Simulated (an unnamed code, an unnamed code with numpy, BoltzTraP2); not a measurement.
# Strain and the band edges of AgCl (Chlorargyrite), part 2 of 2

Wanted: volume and shear deformation potentials of AgCl (Chlorargyrite), with elastic constants from the same runs.

unnamed code; DFT LDA, scalar-relativistic, plane waves, PAW.

So far. Step 7 (Strained cell: along z, -0.5 %): The run ends at a pressure of -3.52 GPa. Step 8 (Strained cell: shear along [111], +0.5 %): The run ends at a pressure of -3.77 GPa.

The database entry behind the starting cell differs from later determinations by our own check (an axis about 1.4 % short against later determinations), so it need not match the best structure at ambient conditions.

### Step 9. Strained cell: shear along [111], -0.5 %

The opposite sign, so that central differences cancel the even orders.

The cell differs from the one that the last finished run ended in (a 3.887 → 3.849 Å, b 3.887 → 3.849 Å, c 3.887 → 3.849 Å, α 59.3 → 60.7°, β 59.3 → 60.7°, γ 59.3 → 60.7°).

File input.yaml:

```yaml
crystal:
  lattice:
    - [-0.02735, 2.721325, 2.721325]
    - [2.721325, -0.02735, 2.721325]
    - [2.721325, 2.721325, -0.02735]
  atoms:
    - { symbol: Ag, position: [0.0, 0.0, 0.0] }
    - { symbol: Cl, position: [0.5, 0.5, 0.5] }
kpoints:
  mp_grid: { grid: [8, 8, 8] }
hamiltonian:
  xc: lda
scf:
  occupations: { method: gaussian, width: 0.01 }
  n_extra_bands: 7
output:
  forces: true
  stress: true
  eigenvalues: true
  eigenstates:
    kpoints:
      - [0.0, 0.0, 0.0]
      - [0.0, 0.5, 0.0]
      - [0.5, 0.0, 0.0]
      - [0.0, 0.0, 0.5]
      - [0.5, 0.5, 0.5]
  write_potential: true
  volumetric_format: npy
```

Launch:

```console
$ dft run input.yaml --threads 4 --pin off --max-ram 9216MiB --backend cpu --events-out ev --progress --plain --runs-dir out
```

Numbers of over 12 decimals in the logs are rounded to 6 here.

Output:

```text
[...]
Crystal: 2 atoms, lattice volume = 40.914 Å³
Basis set: ecut = 420 eV, 833 PW (Γ)
Bands: 20, of which v1, the nominal top of the filled ones, is band 13 counted from 1 (12 counted from 0)
Symmetry: 12 space group operations
[...]
k-points: 65 of 512
[...]
k-point 0: bands = [... 9 lower, 5.8638, 6.0158, 6.0158, 6.0866, 9.1274, 19.0021, 19.0021, 19.1783, ... 3 higher]
  k-point 1: bands = [... 9 lower, 5.8948, 6.1476, 6.8027, 6.8276, 9.8975, 17.6632, 18.6839, 18.8343, ... 3 higher]
  k-point 2: bands = [... 9 lower, 6.0372, 6.3043, 7.6321, 7.6372, 11.2578, 16.0361, 17.3735, 17.4946, ... 3 higher]
  k-point 64: bands = [... 9 lower, 6.2521, 6.6083, 8.5272, 8.5272, 12.3023, 15.1253, 15.7117, 15.7117, ... 3 higher]
[key lines of the parts left out:]
SCF converged after 7 iterations
Free energy (F): -8502.895659 eV
Fermi energy:    8.827344 eV
P = ⅓ Tr σ = -3.7737 GPa (-37.737 kbar)
```

The job ended after 1.6 s (4 threads of Arm Neoverse V1, shared host; peak memory 0.33 GiB).

From the run's Fermi level; bands 1 to 13 are filled. Levels at the listed points:

```csv
k1,k2,k3,band 11 (eV),band 12 (eV),band 13 (eV),band 14 (eV),band 15 (eV),band 16 (eV)
0,0,0,-2.812,-2.812,-2.741,0.3,10.17,10.17
0,0.5,0,-2.251,-0.3274,-0.305,3.545,6.208,6.958
0.5,0,0,-2.251,-0.3274,-0.305,3.545,6.208,6.958
0,0,0.5,-2.251,-0.3274,-0.305,3.545,6.208,6.958
0.5,0.5,0.5,-2.219,-0.3002,-0.3002,3.475,6.298,6.884
```

The run ends at a pressure of -3.77 GPa.

### Step 10. Deformation potentials

Levels of different cells share no zero. Differences between bands need none; single edges are taken against the potential at the nuclei and a deep semicore band.

This step: DFT LDA, scalar-relativistic, plane waves, PAW (unnamed code with numpy post-processing).

This step gave:

- bulk modulus: 49 GPa
- conduction volume potential: -3.517 eV, from the deepest semicore band
- valence volume potential: -3.463 eV, from the deepest semicore band
- C11: 60.8 GPa
- C12: 43 GPa
- C44: 7.1 GPa
- effective acoustic potentials: 3.52 eV, electrons, as the scattering model takes them: the volume part, with a shear part where a uniaxial potential or b and d were obtained; below cubic symmetry the r.m.s. over the strain directions that were run, each counted once
- volume deformation potential of the gap: -0.054 eV, dE_gap/dlnV
- pressure coefficient of the gap: 1.1 meV/GPa

Central differences at +-0.005; hydro per unit volume strain; trig: xy = yz = xz; mean over a degenerate set; potential at the nuclei: smooth potential under a Gaussian of 0.2 Å, mean over atoms; neither reference gives absolute potentials. Deformation, by row:

```
strain        band  point  kx (Å⁻¹)  ky (Å⁻¹)  kz (Å⁻¹)  dE/d(strain), from the electrostatic potential at the nuclei (eV)  the same from the deepest semicore band (eV)  lowest branch less the mean (eV)  highest branch less the mean (eV)
 hydro  conduction      Γ         0         0         0                                                             -3.864                                        -3.517                                 -                                  -
 hydro     valence      L    -0.574     0.574    -0.574                                                              -3.81                                        -3.463                                 0                                  0
    zz  conduction      Γ         0         0         0                                                             -3.861                                        -3.517                                 -                                  -
    zz     valence      L    -0.574     0.574    -0.574                                                             -3.807                                        -3.463                            -3.261                              3.261
  trig  conduction      Γ         0         0         0                                                                  0                                         0.002                                 -                                  -
  trig     valence      L    -0.574     0.574    -0.574                                                                0.8                                         0.802                            -2.228                              2.228
  trig     valence      L    -0.574    -0.574    -0.574                                                             -2.405                                        -2.403                                 0                                  0
```

One per cent more volume, by uniform scaling, moves the gap of 0.61 eV by -1 meV.

### Step 11. What came out

```
bulk modulus                            : 49 GPa
conduction volume potential             : -3.517 eV, from the deepest semicore band
valence volume potential                : -3.463 eV, from the deepest semicore band
C11                                     : 60.8 GPa
C12                                     : 43 GPa
C44                                     : 7.1 GPa
effective acoustic potentials           : 3.52 eV, electrons, as the scattering model takes them: the volume part, with a shear part where a uniaxial potential or b and d were obtained; below cubic symmetry the r.m.s. over the strain directions that were run, each counted once
volume deformation potential of the gap : -0.054 eV, dE_gap/dlnV
pressure coefficient of the gap         : 1.1 meV/GPa
```

The gap changes by -0.05 eV per unit of uniform volume strain, and by 1 meV per GPa of hydrostatic pressure. The gap hardly moves with uniform scaling of the cell. Differences between bands need no reference. Shifts of a single edge depend on the reference, and neither one used here is absolute. Spin–orbit coupling is left out, which can shift and split bands of the heavier elements. The cell is held at the given size, where this functional leaves a pressure of -3.8 GPa; gaps, masses and elastic constants belong to that cell.

[Launcher and loader lines and one remark on files are left out of these logs.]

[Logs are printed without paths, hosts, clocks, repeated set-up lines and the standing remarks that a program may print on its own settings, such as how far it seeks lower states.]

[Hosts, paths, dates, database ids (printed as entryN), source tags and the programs' standing remarks are cut or masked in the printed files.]
